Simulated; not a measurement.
# Ge3N4 (Fd-3m): converging the G0W0 gap, part 2 of 2

How do accuracy and time trade against each other in G0W0 on Ge3N4 (Fd-3m)?

G0W0 on PBE, plane waves, PAW; PAW set soft_1. Known limits of the many-body steps: not at the basis limit; no spin-orbit coupling; coarse k mesh.

So far. Step 4 (786 empty bands, screening to 180 eV): Against the run with 4×4×4 mesh, 365 empty bands, screening to 108 eV, PAW set soft_1 files, the gap moves by +0.05 eV. Step 5 (Changing the k mesh: 2×2×2 mesh, 365 empty bands …): Against the run with 4×4×4 mesh, 365 empty bands, screening to 108 eV, PAW set soft_1 files, the gap moves by −0.12 eV, while the start moved by −0.03 eV. A band edge is found at another k point on this mesh.

## Step 6: Changing the frequency model: 4×4×4 mesh, 365 empty bands, screening to 108 eV, plasmon pole, PAW set soft_1 files

A plasmon pole stands in for the full frequency dependence of the screening; this run shows what that costs in accuracy.

The input, input.yaml:

```yaml
crystal:
  lattice:
    - [0.0, 4.15455, 4.15455]
    - [4.15455, 0.0, 4.15455]
    - [4.15455, 4.15455, 0.0]
  atoms:
    - { symbol: Ge, position: [0.625, 0.625, 0.625] }
    - { symbol: Ge, position: [0.125, 0.625, 0.625] }
    - { symbol: Ge, position: [0.625, 0.625, 0.125] }
    - { symbol: Ge, position: [0.625, 0.125, 0.625] }
    - { symbol: Ge, position: [0.0, 0.0, 0.0] }
    - { symbol: Ge, position: [0.25, 0.25, 0.25] }
    - { symbol: "N", position: [0.3832, 0.3832, 0.3832] }
    - { symbol: "N", position: [0.3996, 0.8668, 0.8668] }
    - { symbol: "N", position: [0.3832, 0.3832, 0.8504] }
    - { symbol: "N", position: [0.8668, 0.3996, 0.8668] }
    - { symbol: "N", position: [0.8504, 0.3832, 0.3832] }
    - { symbol: "N", position: [0.8668, 0.8668, 0.8668] }
    - { symbol: "N", position: [0.3832, 0.8504, 0.3832] }
    - { symbol: "N", position: [0.8668, 0.8668, 0.3996] }
kpoints:
  mp_grid: { grid: [4, 4, 4] }
hamiltonian:
  xc: pbe
  pseudopotentials: { kind: paw, paw: { folder: soft_1 } }
scf:
  occupations: { method: fixed }
gw:
  n_empty_bands: 365
  ecut_chi: 108
  qp_bands: [v4, c4]
  qp_kpoints: band_edges
  screening: { model: godby_needs }
```

The run is started by

```sh
> dft run input.yaml --threads 2 --pin off --max-ram 73728MiB --backend cuda --events-out ev --progress --plain --runs-dir out --devices 1 --max-vram 13GiB
```

Numbers of over 12 decimals in the logs are rounded to 6 here.

The log of the run:

```text
GPUs: using 1 of 1 available (devices: 1).
[...]
GPU FFT provider: cuFFT
GPU libraries: cuBLAS 13.8.2, cuFFT 12.4.0, cuSOLVER 12.3.4
Crystal: 14 atoms, lattice volume = 143.417 Å³
Basis set: ecut = 420 eV, 2741 PW (Γ)
Bands: 76, of which v1, the nominal top of the filled ones, is band 62 counted from 1 (61 counted from 0)
Symmetry: 48 space group operations
[...]
k-points: 8 of 64
[...]
0    66     13.6668   -10.8905    -3.7322   -15.1281  0.8307    14.1730    14.1722  root
[...]
7    63     16.5868   -12.8601    -4.6660   -18.6900  0.8041    17.7561    17.7507  root
     7    64     16.5868   -12.8601    -4.6660   -18.6900  0.8041    17.7561    17.7507  root
     7    65     17.1341   -13.1267    -4.6376   -18.9230  0.8120    18.3005    18.2929  root
     7    66     17.1341   -13.1267    -4.6376   -18.9230  0.8120    18.3005    18.2929  root
[key lines of the parts left out:]
SCF converged after 9 iterations
Free energy (F): -28840.597995 eV
Fermi energy:    11.533242 eV
```

Run time: 31 s. Hardware: 1 × NVIDIA H100 80GB HBM3 (shared by 6 runs) with 2 threads of AMD EPYC 7R13 (Zen 3), shared host; peak memory 2.4 GiB; 48 s of CPU time.

This step gave:

```yaml
bands_summed: 427
plasmon_pole_fit_frequency: 34.53 eV
rpa_eps_infinity_on_this_mesh_eigenvalues: 7.038, 7.038, 7.038
plane_waves_in_the_screening_matrix: 339
g0w0_gap_on_the_mesh: 2.859 eV
k_of_the_valence_top: 0, 0.25, -0.25
k_of_the_conduction_bottom: 0, 0, 0
starting_gap_on_the_mesh: 1.888 eV
least_direct_g0w0_gap_on_the_computed_points: 2.899 eV
```

Against the run with 4×4×4 mesh, 365 empty bands, screening to 108 eV, PAW set soft_1 files, the gap moves by −0.03 eV.

## Step 7: Changing the files: 4×4×4 mesh, 365 empty bands, screening to 108 eV, hard PAW files

Other atomic data (hard PAW) test the pseudisation: the cutoff goes from 420 to 870 eV, with the same valence electrons.

This step: G0W0 on PBE, plane waves, PAW.

input.yaml: that of step 6 with these lines changed.

```diff
@@ -24,3 +24,3 @@
   xc: pbe
-  pseudopotentials: { kind: paw, paw: { folder: soft_1 } }
+  pseudopotentials: { kind: paw, source: dft }
 scf:
@@ -32,2 +32,2 @@
   qp_kpoints: band_edges
-  screening: { model: godby_needs }
+  screening: { model: contour_deformation }
```

The log of the run:

```text
GPUs: using 1 of 1 available (devices: 1).
[...]
GPU FFT provider: cuFFT
GPU libraries: cuBLAS 13.8.2, cuFFT 12.4.0, cuSOLVER 12.3.4
Crystal: 14 atoms, lattice volume = 143.417 Å³
Basis set: ecut = 870 eV, 8363 PW (Γ)
Bands: 76, of which v1, the nominal top of the filled ones, is band 62 counted from 1 (61 counted from 0)
Symmetry: 48 space group operations
[...]
k-points: 8 of 64
[...]
0    66     15.0086   -10.8933    -3.7271   -15.1306  0.8162    15.5205    15.5188  root
[...]
7    63     17.9368   -12.8630    -4.7447   -18.6857  0.7784    19.0305    19.0147  root
     7    64     17.9368   -12.8630    -4.7447   -18.6857  0.7784    19.0305    19.0147  root
     7    65     18.4830   -13.1365    -4.7105   -18.9278  0.7868    19.5784    19.5637  root
     7    66     18.4830   -13.1365    -4.7105   -18.9278  0.7868    19.5784    19.5637  root
[key lines of the parts left out:]
SCF converged after 9 iterations
Free energy (F): -28865.924433 eV
Fermi energy:    12.871407 eV
```

Run time: 34 s. Hardware: 1 × NVIDIA H100 80GB HBM3 (shared by 6 runs) with 2 threads; peak memory 2 GiB; 43 s of CPU time.

Numbers from this step:

| Quantity | Value |
| --- | --- |
| bands summed | 427 |
| RPA ε∞ on this mesh (eigenvalues) | 7.010, 7.010, 7.010 |
| plane waves in the screening matrix | 339 |
| G0W0 gap on the mesh | 2.902 eV |
| k of the valence top | 0, 0.25, -0.25 |
| k of the conduction bottom | 0, 0, 0 |
| starting gap on the mesh | 1.909 eV |
| least direct G0W0 gap on the computed points | 2.939 eV |

Against the run with 4×4×4 mesh, 365 empty bands, screening to 108 eV, PAW set soft_1 files, the gap moves by +0.012 eV, while the start moved by +0.02 eV.

## Step 8: Convergence and cost

Times are wall times on 1 × NVIDIA H100 80GB HBM3 (shared by 6 runs) with 2 threads of AMD EPYC 7R13 (Zen 3), shared host, good to a factor of about two.

```tsv
mesh	files	frequency	bands summed	cutoff (eV)	start (eV)	G0W0 (eV)	time	host memory (GiB)
4×4×4	PAW set soft_1	contour deformation	191	54	1.888	2.784	11 s	1.2
4×4×4	PAW set soft_1	contour deformation	427	108	1.888	2.891	28 s	1.5
4×4×4	PAW set soft_1	contour deformation	848	180	1.888	2.945	73 s	2.6
2×2×2	PAW set soft_1	contour deformation	427	108	1.856	2.766	5.9 s	1.2
4×4×4	PAW set soft_1	plasmon pole	427	108	1.888	2.859	31 s	2.4
4×4×4	hard PAW	contour deformation	427	108	1.909	2.902	34 s	2.0
```

The parts of the quasiparticle energy at the two band edges (eV; QP = start + Σx + Σc − Vxc):

```tsv
run	edge	start	Σx	Σc	Vxc	Z	QP
191 bands	valence top	11.53	-22.29	3.62	-18.90	0.78	11.76
191 bands	conduction bottom	13.67	-10.89	-3.36	-15.13	0.82	14.55
427 bands	valence top	11.53	-22.29	3.14	-18.90	0.77	11.29
427 bands	conduction bottom	13.67	-10.89	-3.73	-15.13	0.82	14.18
848 bands	valence top	11.53	-22.29	2.86	-18.90	0.77	11.00
848 bands	conduction bottom	13.67	-10.89	-3.96	-15.13	0.81	13.95
```

 Where G0W0 reorders the edges (191 bands, 427 bands and 848 bands), the two states listed lie further apart at the start than the starting gap.

## Step 9: Outcome

```
191 bands, 54 eV  : 2.784 eV
427 bands, 108 eV : 2.891 eV
848 bands, 180 eV : 2.945 eV
mesh and start    : 4×4×4, PBE
```

What this shows: From 191 to 848 bands the gap moves by +0.16 eV while the time grows 6.7-fold. Σc changes by −0.76 eV at the valence top and −0.60 eV at the conduction bottom, so the levels themselves move more than the gap between them. The states at the edges change along the series or lie close to crossing, so no limit is drawn from it. On the 2×2×2 mesh in place of 4×4×4 the gap differs by −0.12 eV, of which −0.03 eV is already in the start. The plasmon-pole model gives −0.03 eV against contour deformation, 3 % of the correction, and saved no time in this program. Hard PAW files move the gap by +0.01 eV at equal bands and cutoff, +0.02 eV of it in the start. The many-body steps are scalar-relativistic: spin-orbit coupling is not in them.

[Paths, hosts, dates, memory and timing lines, banners, echoed tables and standing remarks are left out of the program output.]

[Logs are printed without paths, hosts, clocks, repeated set-up lines and the standing remarks that a program may print on its own settings, such as how far it seeks lower states.]

[Runs of the session that timed out or met a known fault of the program may be left out.]

[Cells called generated may have been cut or substituted from an entry of the Crystallography Open Database or the Materials Project.]

[Hosts, paths, dates, database ids (printed as entryN), source tags and the programs' standing remarks are cut or masked in the printed files.]
